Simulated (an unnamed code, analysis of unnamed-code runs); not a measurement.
# Charge state +1 of V_H in MgH2 (P4_2/mnm), part 2 of 2

One charge state (+1) of a vacancy in MgH2 (P4_2/mnm), run in a cell of 144 host atoms with 1 H taken out.

unnamed code; plane-wave PAW DFT, PBEsol; relaxation and single points of a defect supercell at fixed charge in a uniform background.

So far: Set-up; Relaxation, PBEsol.

## Step 3: Levels and charges at this geometry

Level of this step: plane-wave PAW DFT, PBEsol; single point of a charged defect supercell on the structure relaxed with PBEsol (unnamed code).

This run also reports how far each state near the gap is spread.

Contents of qp1.point/input.yaml:

```yaml
crystal:
  checkpoint: "../qp1.relax_smeared.run"
  host: checkpoint
total_charge: 1
basis:
  ecutwfc: 420
  xc_grid: 2
hamiltonian:
  xc: pbesol
kpoints:
  mp_grid: { grid: [1, 1, 1] }
scf:
  occupations: { method: fermi_dirac, width: 0.01 }
  max_iter: 60
output:
  forces: true
  eigenvalues: true
  charged_corrections:
    epsilon: [4.16, 4.16, 4.21]
    static_epsilon: [11.89, 11.89, 8.5]
    defect_position: [0.472772, 0.518152, 0.625]
  eigenstates: { localisation: true }
  populations: true
  band_densities: [{ bands: [v1, v1] }, { bands: [c1, c1] }]
  write_density: true
  write_potential: true
  volumetric_format: npy
checkpoint:
  read: "../qp1.relax_smeared.run"
  write: "../qp1.point.run"
  compress: false
  write_wavefunctions: false
  write_every: 100000
```

The run is started by

```sh
dft run input.yaml --threads 4 --pin off --max-ram 7536MiB --backend cpu --events-out ev --progress --plain --runs-dir out
```

Numbers of over 12 decimals in the logs are rounded to 6 here.

Output:

```text
[...]
crystal.checkpoint: the structure is that of <dir>, a `relax` run, at its step 5: its result, under pbesol at a charge of 1 e; 143 atoms read, 0 with a starting moment; crystal.structure_sha256 for this input is
[...]
Crystal: 143 atoms, lattice volume = 1446.977 Å³
Basis set: ecut = 420 eV, 28237 PW (Γ), exchange–correlation on 150×240×180 points (8 copies of the dense FFT grid, shifted against one another)
Bands: 430, of which v1, the nominal top of the filled ones, is band 287 counted from 1 (286 counted from 0)
Symmetry: 1 space group operations
[...]
k-points: 1
[...]
SCF iter   1: F=—  HF=-93294.501675 eV  |F-HF|=—  |Δ(HF+E_count)|=         —  Δρ=1.71e-6  dr2=3.66e-8  ethr=2.01e-11  ⟨swp⟩=5.0  Hψ=997  notcnv=0
[...]
SCF iter   2: F=-93294.501675 eV  HF=-93294.501675 eV  |F-HF|=6.77e-9  |Δ(HF+E_count)|=   9.63e-9  Δρ=1.01e-6  dr2=1.36e-8  ethr=6.37e-12  ⟨swp⟩=6.0  Hψ=1677  notcnv=0
SCF 1 converged in 2 iterations: F = -93294.501675 eV  dr2 = 1.36e-8
[...]
SCF converged after 2 iterations
Free energy (F): -93294.501675 eV
[...]
Internal energy: -93294.501675 eV  (E = F + TS)
E sigma→0 (E₀):  -93294.501675 eV
Fermi energy:    3.604003 eV
[...]
--- Forces (eV/Å), atoms counted from 1 ---
  atom   1  Mg     0.00001304    -0.00028310     0.00066493
  atom   2  Mg     0.00120727    -0.00081966     0.00098920
  [... 37 atoms left out ...]
  atom  40  Mg    -0.00040497     0.00064140    -0.00004858
  [... 6 atoms left out ...]
  atom  47  H      0.00032347    -0.00044444     0.00071603
  [... 57 atoms left out ...]
  atom 105  H     -0.00011153    -0.00082067     0.00014820
  [... 2 atoms left out ...]
  atom 108  Mg     0.00051172    -0.00025413     0.00077544
  [... 3 atoms left out ...]
  atom 112  H      0.00038348     0.00036908    -0.00047448
  atom 113  H      0.00055477     0.00005577    -0.00000130
  [... 2 atoms left out ...]
  atom 116  H     -0.00002705    -0.00035844    -0.00081108
  [... 7 atoms left out ...]
  atom 124  H     -0.00026293    -0.00056366     0.00064275
  [... 9 atoms left out ...]
  atom 134  Mg    -0.00058914     0.00047188    -0.00099721
  [... 5 atoms left out ...]
  atom 140  H      0.00041315    -0.00006236     0.00052410
  [... 3 atoms left out ...]
  max |Σ_I F_I| component: 4.36e-5 eV/Å
[...]
F Makov-Payne    = n/a  (the rows are of the electrons' constant alone; dft place-levels tells what screens the charge)
[...]
--- Band table (eV) ---
[...]
--- Löwdin populations: 143 sites ---
  site symbol       q [e]
     0     Mg      8.5597
     1     Mg      8.5612
  [... 37 atoms left out ...]
    39     Mg      8.5851
  [... 6 atoms left out ...]
    46      H      1.6506
  [... 57 atoms left out ...]
   104      H      1.6682
  [... 2 atoms left out ...]
   107     Mg      8.5799
  [... 3 atoms left out ...]
   111      H      1.6672
   112      H      1.6688
  [... 2 atoms left out ...]
   115      H      1.6677
  [... 7 atoms left out ...]
   123      H      1.6627
  [... 9 atoms left out ...]
   133     Mg      8.5897
  [... 5 atoms left out ...]
   139      H      1.6632
  [... 3 atoms left out ...]
  spilling = 0.007066 (of n_electrons = 574.000000)
--- Band densities, each state counted as filled ---
  window                                       electrons  max residual (eV)  cut levels
  bands: [v1, v1]                               2.000000            5.4e-10           0
  bands: [c1, c1]                               2.000000             4.3e-5           0
```

It took 15 s on 4 threads of Intel Xeon Platinum 8259CL at 2.50GHz (Skylake/Cascade Lake), shared host; peak memory 2.1 GiB.

From eigenstates.tsv, first k-point; energies on the run's zero. The participation number counts the atoms that a state is spread over, of 143; bands count from 0.

```
spin  band  energy (eV)  occupation  participation  largest share on  share
both   281        1.700        2.00           39.8               H19   0.06
both   282        1.707        2.00           55.5              H125   0.04
both   283        1.711        2.00           40.7               H88   0.08
both   284        1.730        2.00           38.9                H9   0.05
both   285        1.928        2.00           65.9               H83   0.03
both   286        1.977        2.00           73.2               H59   0.02
both   287        5.231        0.00           23.1              Mg40   0.09
both   288        5.664        0.00          109.3              Mg40   0.02
both   289        5.694        0.00          105.8             Mg108   0.03
both   290        5.870        0.00          121.1              H139   0.02
both   291        5.881        0.00          129.0              H124   0.01
```

Under PBEsol at the zone centre alone, the highest filled state is spread over 73 of 143 atoms, and the lowest empty one, 3.25 eV above it, is spread over 23 of 143 atoms.

Löwdin populations of the atoms near the centre, and their excess over far atoms of the same element, which can also hold differences between inequivalent host sites (the log counts sites from 0):

```
 atom  distance from the centre (Å)  electrons  excess
Mg108                          2.22      8.580   0.018
 Mg40                          2.24      8.585   0.023
Mg134                          2.24      8.590   0.028
  H47                          2.40      1.651  -0.022
 H116                          2.60      1.668  -0.005
 H112                          2.62      1.667  -0.006
 H105                          2.62      1.668  -0.005
 H113                          2.64      1.669  -0.004
```

Smooth density of the highest filled band in the ab plane at fractional z = 0.625, through the centre, with atoms of Mg and H within 0.45 Å of it.

Ten steps, logarithmic in the rise over the least value, from '_' (0.00 × 1e-2 Å⁻³) to '@' (4.63 × 1e-2 Å⁻³), each cell a mean:
```
====--..__::++%%@@@@**--..__::----::____::++%%@@%%**--__..--
--::..____..--++****==::..::----::..____..--++****==::__::::
++--..____..::::::::__::==****++==::____..::::::::__..--++**
##++::____..::::::____--++%%@@%%++--..__..----::____::==##%%
++==::____..::--::____..--==****++--..__..::--::______::--++
________..__________________............____________________
==----............______..--======--......::::::..______::--
##**==::__..--++++==::__..==**%%##++--__::==**##++--..__::++
++++==::__..--**%%##++::__::==****==::__..==##@@%%**--....--
......______..--==++==::____..::::..______::==++++==--..____
________________......________________________........______
__________..::::..____________________..--====::..__________
__________..::--::..__________________..--==++==::..________
______....____....______________________..::::::..__________
::::..__..______________..::----::..__....______________..::
==--::..________________..::--++==::..________________..::--
..::..________________________....____________....________..
..____________________::------::..__________________..::--::
**==..____::--::..__..--++####++--..____::----::__..--++####
%%**--__::==**##++--__::++##@@##++::__::++**##**--__--**%%@@
**++--__::++**##**==..__::==++++==::__::++##%%##++::__::++**
........__::--==--::..________........__::======--..______..
--::::....::::::::..________..::::......::::::::..______..::
**++--..__--++####**==::__..--++==::____--++####**==..__::==
```
Columns run along a (10.8 Å), rows up along b (16.2 Å). Atoms in or near the plane, at fractional coordinates: Mg at (0.13, 0.08), H at (0.25, 0.17), H at (0.47, 0.19), H at (0.00, 0.00), H at (0.28, 0.32), Mg at (0.12, 0.42), H at (0.26, 0.50), H at (0.00, 0.33), H at (0.28, 0.64), Mg at (0.12, 0.75), H at (0.26, 0.83), H at (0.47, 0.85), H at (0.00, 0.66), H at (0.28, 0.98) and more.

Smooth density of the lowest empty band in the ab plane at fractional z = 0.625, through the centre, with atoms of Mg and H within 0.45 Å of it.

Values in Å⁻³, 13 rows by 16 columns, each cell a mean:
```
0.000 0.000 0.000 0.000 0.000 0.000 0.000 0.000 0.000 0.000 0.000 0.000 0.000 0.000 0.000 0.000
0.000 0.000 0.000 0.001 0.001 0.001 0.001 0.000 0.000 0.000 0.000 0.000 0.000 0.000 0.000 0.000
0.000 0.001 0.001 0.001 0.001 0.000 0.001 0.001 0.002 0.001 0.000 0.000 0.000 0.000 0.000 0.000
0.000 0.003 0.007 0.016 0.011 0.003 0.002 0.006 0.012 0.007 0.002 0.000 0.000 0.000 0.001 0.001
0.002 0.002 0.009 0.019 0.022 0.004 0.010 0.011 0.008 0.004 0.002 0.001 0.000 0.002 0.004 0.004
0.001 0.001 0.002 0.002 0.004 0.033 0.069 0.073 0.045 0.016 0.002 0.001 0.002 0.001 0.002 0.002
0.000 0.002 0.008 0.011 0.004 0.022 0.054 0.071 0.070 0.044 0.011 0.003 0.008 0.004 0.001 0.000
0.000 0.001 0.002 0.005 0.002 0.001 0.007 0.015 0.024 0.018 0.007 0.001 0.002 0.002 0.001 0.000
0.000 0.000 0.000 0.000 0.001 0.000 0.001 0.005 0.009 0.003 0.001 0.000 0.001 0.001 0.000 0.000
0.000 0.000 0.000 0.001 0.002 0.001 0.000 0.002 0.004 0.003 0.001 0.000 0.001 0.002 0.001 0.000
0.000 0.001 0.000 0.000 0.001 0.001 0.001 0.000 0.000 0.001 0.000 0.000 0.000 0.001 0.000 0.000
0.000 0.000 0.001 0.000 0.000 0.000 0.000 0.000 0.000 0.000 0.000 0.000 0.000 0.000 0.000 0.000
0.000 0.000 0.000 0.001 0.001 0.000 0.000 0.000 0.000 0.000 0.000 0.000 0.000 0.000 0.000 0.000
```
Columns run along a (10.8 Å), rows up along b (16.2 Å). Atoms in or near the plane, at fractional coordinates: Mg at (0.13, 0.08), H at (0.25, 0.17), H at (0.47, 0.19), H at (0.00, 0.00), H at (0.28, 0.32), Mg at (0.12, 0.42), H at (0.26, 0.50), H at (0.00, 0.33), H at (0.28, 0.64), Mg at (0.12, 0.75), H at (0.26, 0.83), H at (0.47, 0.85), H at (0.00, 0.66), H at (0.28, 0.98) and more.

Electrostatic potential energy in the ab plane at fractional z = 0.625, through the centre, with atoms of Mg and H within 0.45 Å of it. With pseudopotentials it is smooth inside the atoms' cores, unlike the true potential.

Ten even steps from '_' (-48 eV) to '@' (8 eV), each cell a mean:
```
%%@@@@@@@@@@@@##::++@@@@%%%%@@%%@@@@@@@@@@@@##--**@@@@%%%%@@
@@@@@@@@@@@@@@@@@@@@@@@@@@%%@@@@@@@@@@@@@@@@@@@@@@@@@@@@@@@@
@@@@@@@@@@@@@@@@@@%%%%@@@@%%%%@@@@@@@@@@@@@@@@@@%%%%@@@@%%%%
##@@@@@@@@@@%%%%%%@@@@@@@@**::**@@@@@@@@@@%%##%%@@@@@@@@**::
%%%%##**##%%%%**##@@@@@@@@@@@@%%%%######%%%%**%%@@@@@@@@@@@@
@@##::____==%%@@@@@@@@@@@@@@@@@@##--____==%%@@@@@@@@@@@@@@@@
@@%%**::..==##@@@@@@@@@@@@@@@@@@%%**::..--##%%@@@@@@@@@@@@@@
++##@@%%%%%%%%%%%%@@@@@@@@@@%%++##@@%%%%%%%%%%##@@@@@@@@@@@@
%%%%@@@@@@@@@@##--==@@@@@@@@@@%%%%@@@@@@@@@@##--++@@@@%%%%@@
@@@@@@@@@@@@@@@@@@%%@@@@@@@@@@@@@@@@@@@@@@@@@@@@@@@@@@@@%%@@
@@@@@@@@@@@@@@@@@@@@@@@@@@@@@@@@@@@@@@@@@@@@@@@@%%%%@@@@%%%%
##@@@@@@@@@@%%##%%@@@@@@@@@@@@@@@@@@@@@@@@####@@@@@@@@@@**::
%%%%######%%%%**##@@@@@@@@@@@@@@@@%%%%%%%%##**@@@@@@@@@@@@@@
@@##::____==%%@@@@@@@@@@@@@@@@@@%%**::..==##@@@@@@@@@@@@@@@@
@@%%**::..--##@@@@@@@@@@@@@@@@%%%%##::____==%%@@@@@@@@@@@@@@
++##@@%%%%%%%%%%##@@@@@@@@@@##==##@@%%##**##%%%%@@@@@@@@@@%%
%%@@@@@@@@@@@@##--++@@@@%%%%@@@@@@@@@@@@@@@@%%----%%@@@@%%@@
@@@@@@@@@@@@@@@@@@@@@@@@@@%%@@@@@@@@@@@@@@@@@@@@%%@@@@@@%%@@
@@@@@@@@@@@@@@@@@@%%%%@@@@%%%%@@@@@@@@@@@@@@@@@@%%@@@@@@@@%%
**@@@@@@@@@@%%##%%@@@@@@@@##::**@@@@@@@@@@%%##%%@@@@@@@@##::
%%%%####%%%%%%**%%@@@@@@@@@@@@%%%%##**##%%%%**%%@@@@@@@@@@@@
@@##--____==%%@@@@@@@@@@@@@@@@@@##::____==%%@@@@@@@@@@@@@@@@
@@%%**::..::##%%@@@@@@@@@@@@@@@@%%**::..--##@@@@@@@@@@@@@@@@
++##@@%%%%%%%%%%%%@@@@@@@@@@%%++##@@%%%%%%%%%%##@@@@@@@@@@%%
```
Columns run along a (10.8 Å; values clipped at the 3rd and 97th percentile), rows up along b (16.2 Å). Atoms in or near the plane, at fractional coordinates: Mg at (0.13, 0.08), H at (0.25, 0.17), H at (0.47, 0.19), H at (0.00, 0.00), H at (0.28, 0.32), Mg at (0.12, 0.42), H at (0.26, 0.50), H at (0.00, 0.33), H at (0.28, 0.64), Mg at (0.12, 0.75), H at (0.26, 0.83), H at (0.47, 0.85), H at (0.00, 0.66), H at (0.28, 0.98) and more.

From the caveats of place-levels on the PBEsol run of this state at the zone centre alone, each cut to its opening words:

- charge +1: its only k-point is the zone centre, where a defect's energies can be off by tenths of an eV or more
- charge +1: its displacements don't fall off away from the defect: farther atoms stand 0.026 Å off the host's places

## Step 4: Outcome

```yaml
charge: +1
total_moment: none, the run has no spin polarisation
energy_gained_in_the_first_finished_relaxation_of_this_state_as_set_up: 1.80 eV, from the randomly displaced start
largest_displacement_from_the_ideal_sites: 0.31 Å
atoms_nearest_to_the_centre: Mg 2.22, Mg 2.24, Mg 2.24, H 2.40, H 2.60, H 2.62, H 2.62, H 2.64, H 2.66, H 2.66, H 2.67 Å
correction_by_place_levels_image_charge_and_alignment_pbesol: 0.15 eV
highest_filled_state_at_the_first_k_point: spread over 73 of 143 atoms
lowest_empty_state_at_the_first_k_point: 3.25 eV above it, spread over 23 of 143 atoms
```

In words: At charge +1 the cell relaxes by 1.80 eV from its start (a figure that depends in part on that start) in its first finished relaxation; after the last one (PBEsol) atoms stand up to 0.31 Å from the ideal sites; at the first k-point the highest filled state is spread over 73 of 143 atoms and the lowest empty one lies 3.25 eV above it. place-levels (PBEsol) holds charge +1 at 0 μB, and puts (+1/0) at 2.44 eV above the valence top, with a gap of 3.47 eV. The energy fell by 1.795 eV from the randomly displaced start; against the sites as typed, Mg134 ends farthest off, by 0.31 Å. Against a neutral run at the same places, place-levels reads the difference in charge as narrow (1.37 Å where it is widest against the cell, wide from 1.51 Å); the carrier so read can be that of either run. Limits: sampling at the zone centre alone can move energies of charged and open-shell states by tenths of an eV or more in cells of this size; PBEsol makes the gap too small and tends to spread out bound carriers.

[Logs are printed without paths, hosts, clocks, repeated set-up lines and the standing remarks that a program may print on its own settings, such as how far it seeks lower states.]

[Hosts, paths, dates, database ids (printed as entryN), source tags and the programs' standing remarks are cut or masked in the printed files.]

[A defect's name tells the site on which it was built; relaxed atoms can leave that site.]

[For some hosts the program warned that the k-mesh of the response run may be too coarse for force constants and the static dielectric constant; such warnings are not shown here.]
